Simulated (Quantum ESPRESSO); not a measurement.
# Bands by layer and vacuum level of monolayer Sc2CCl2, part 3 of 3

Wanted: the bands by layer, the work function or ionisation potential, and valence spectra of monolayer Sc2CCl2.

Quantum ESPRESSO 7.5; DFT, PBEsol, plane waves, ultrasoft GBRV pseudopotentials, scalar-relativistic.

So far. Step 2 (The crystal that the slab is cut from): At this level the gap is 0.82 eV on the k-mesh of the self-consistent run, which can miss the band edges. Step 8 (Before relaxation: self-consistent run): For the gap on the k-mesh, step 4 gave 0.758 eV; this run, with another cell, gives 0.829 eV.

## Step 11: Before relaxation: bands

Contents of bands.in:

```
&control
  calculation = 'bands'
  prefix = 'pes'
  outdir = './tmp'
  pseudo_dir = './pp'
  verbosity = 'high'
/
&system
  ibrav = 0
  nat = 5
  ntyp = 3
  ecutwfc = 40.0
  ecutrho = 200.0
  occupations = 'smearing'
  nbnd = 28
  smearing = 'fd'
  degauss = 0.00147
/
&electrons
  conv_thr = 3e-08
  mixing_beta = 0.3
  electron_maxstep = 120
  mixing_mode = 'local-TF'
  diago_full_acc = .true.
/
ATOMIC_SPECIES
Cl 35.4500 cl_pbesol_v1.4.uspp.F.UPF
Sc 44.9559 sc_pbesol_v1.uspp.F.UPF
C 12.0110 c_pbesol_v1.2.uspp.F.UPF
CELL_PARAMETERS angstrom
 3.443929292 0.000000000 0.000000000
 -1.721964646 2.982530256 0.000000000
 0.000000000 0.000000000 20.791038569
ATOMIC_POSITIONS crystal
Cl 0.333333333 0.666666667 0.639267660
Sc 0.666666667 0.333333333 0.559165816
C 0.000000000 0.000000000 0.500000000
Sc 0.333333333 0.666666667 0.440834184
Cl 0.666666667 0.333333333 0.360732340
K_POINTS crystal
48
 0.33333333 0.33333333 0.00000000 1
 0.31666667 0.31666667 0.00000000 1
 0.30000000 0.30000000 0.00000000 1
 0.28333333 0.28333333 0.00000000 1
 0.26666667 0.26666667 0.00000000 1
 0.25000000 0.25000000 0.00000000 1
 ! [... 40 more points ...]
 0.36666667 0.26666667 0.00000000 1
 0.35000000 0.30000000 0.00000000 1
```

Launch:

```sh
OMP_NUM_THREADS=1 mpirun -n 4 pw.x -nk 4 -in bands.in > bands.out
```

Wall time 54 s (4 MPI ranks of Intel Xeon Platinum 8259CL at 2.50GHz (Skylake/Cascade Lake), shared host); 3.6 min of CPU time.

A(k,E), total over k along the path and E. Zero: valence-band maximum.

Ten even steps from '_' (0.0 eV⁻¹) to '@' (7.7 eV⁻¹), each cell a mean:
```
__::::::::--==++**##%%@@@@@@%%##****++++**++--::--==++==::__
--..__________..::..__________....--==::______________..--==
::----....______..::----::--------..____________________..::
______::----------------==----::______________________....__
________________________________::..________________..______
____________________________________......______....________
__________________________________________....::..__________
____________________..::--::..______________________________
....________..::::----::..::----::::::::::::::::::..__......
....::----==----==::::::::::::::==--::::::::....::----::....
----::::::::..______________________..::..____________..----
__....____________________________________..::::::::::....__
______________::--==**########==----::..____________________
________..====::--==::______..----....----========--..______
====++##++::::--::..............::--::..::::------==##**====
====--::--++**==--::............--==**++--::..........::====
========--..____....::::::::::::..____::--::..____..::--====
__________________________________________..--------::______
____________________________________________________________
____________________________________________________________
____________________________________________________________
____________________________________________________________
```
Columns: k along the path (Å⁻¹) from 0 to 2.88; rows upwards: E (eV) from -7.27 to 4.04.

Peaks of A(k,E) at the labelled points: for each region the eleven nearest the zero at most, each over 6 % of that point's highest, and the highest may be left out; weight and spread sum the levels within three half widths or 0.3 eV, so near peaks share levels. Peaks of the spectral function, the first 40 of 66 rows:

| point | weight on | E (eV) | A (1/eV) | weight near the peak | rms spread of levels (eV) |
| --- | --- | --- | --- | --- | --- |
| K | total | -4.31 | 9.145 | 4 | 0.1 |
| K | total | -4.11 | 9.146 | 4 | 0.1 |
| K | total | -3.47 | 8.068 | 2 | 0 |
| K | total | -1.49 | 7.903 | 2 | 0 |
| K | total | -0.55 | 4.053 | 1 | 0 |
| K | total | 2.95 | 4.553 | 3 | 0.142 |
| K | total | 3.25 | 8.275 | 2 | 0 |
| K | top | -4.31 | 4.488 | 1.951 | 0.1 |
| K | top | -4.11 | 4.425 | 1.951 | 0.1 |
| K | top | -3.47 | 3.881 | 0.964 | 0 |
| K | top | -1.49 | 0.537 | 0.132 | 0 |
| K | top | -0.55 | 0.623 | 0.153 | 0 |
| K | top | 2.95 | 1.454 | 0.816 | 0.148 |
| K | top | 3.25 | 2.043 | 0.487 | 0 |
| K | middle | -1.49 | 6.83 | 1.736 | 0 |
| K | middle | -0.55 | 2.807 | 0.693 | 0 |
| K | middle | 2.95 | 1.646 | 1.368 | 0.131 |
| K | middle | 3.25 | 4.191 | 1.027 | 0 |
| Γ | total | -4.57 | 4.016 | 1 | 0 |
| Γ | total | -3.65 | 4.05 | 1 | 0 |
| Γ | total | -2.45 | 9.384 | 4 | 0.089 |
| Γ | total | -2.29 | 9.357 | 4 | 0.089 |
| Γ | total | -0.89 | 4.075 | 1 | 0 |
| Γ | total | -0.01 | 7.95 | 2 | 0 |
| Γ | total | 2.43 | 8.266 | 3 | 0.137 |
| Γ | total | 2.73 | 4.626 | 3 | 0.137 |
| Γ | total | 3.89 | 16.25 | 5 | 0.041 |
| Γ | top | -4.57 | 1.708 | 0.425 | 0 |
| Γ | top | -3.65 | 1.875 | 0.464 | 0 |
| Γ | top | -2.45 | 4.317 | 1.895 | 0.089 |
| Γ | top | -2.29 | 4.547 | 1.895 | 0.089 |
| Γ | top | -0.89 | 1.026 | 0.25 | 0 |
| Γ | top | -0.01 | 1.196 | 0.298 | 0 |
| Γ | top | 2.43 | 2.118 | 0.815 | 0.141 |
| Γ | top | 2.73 | 1.393 | 0.815 | 0.141 |
| Γ | top | 3.89 | 5.179 | 1.593 | 0.041 |
| Γ | middle | -4.57 | 0.599 | 0.15 | 0 |
| Γ | middle | -2.45 | 0.75 | 0.209 | 0.061 |
| Γ | middle | -0.89 | 2.024 | 0.499 | 0 |
| Γ | middle | -0.01 | 5.558 | 1.405 | 0 |

Levels are drawn here with a half width of 0.08 eV, so heights of A(k,E) don't compare between steps with other widths.

## Step 12: Results

```json
{
  "ionisation potential": "5.88 eV",
  "electron affinity (Kohn–Sham)": "5.12 eV"
}
```

**Reading.** The valence top of monolayer Sc2CCl2 lies 5.88 eV below the vacuum and the lowest empty level 5.12 eV. The gap on the path is indirect, from Γ to M. At 21.2 eV the valence spectrum has its highest listed peaks within 10.8 eV at 0.8 eV (mixed, C 2p leading) and 3.7 eV (Cl 3p). At 1486.7 eV the valence spectrum has its highest listed peak within 13 eV at 3.7 eV (Cl 3p), and the deeper Sc 3p line at 26.7 eV is higher still (without the spin–orbit splitting that a measurement shows). The shell named is the one with most of the intensity, cross sections included, not always the one with most states there. In the main run, from 1486.7 eV towards hard X-rays the Cl 3s share grows by 16 points, as its cross section falls more slowly with photon energy than those of the shells it gains on. With the starting cell and positions, the gap moves from 0.76 to 0.83 eV. The structure comes from a computed Materials Project entry, not from a measurement. The affinity uses the Kohn–Sham gap, which is too small, so the true affinity is lower and the true ionisation potential usually higher.

[Logs are printed without paths, hosts, clocks, repeated set-up lines and the standing remarks that a program may print on its own settings, such as how far it seeks lower states.]

[Hosts, paths, dates, database ids (printed as entryN), source tags and the programs' standing remarks are cut or masked in the printed files.]

[Maps of the electrostatic potential energy from the unnamed code leave out the sawtooth potential of an applied field or a dipole correction, so their vacuum need not be flat; work functions include it.]
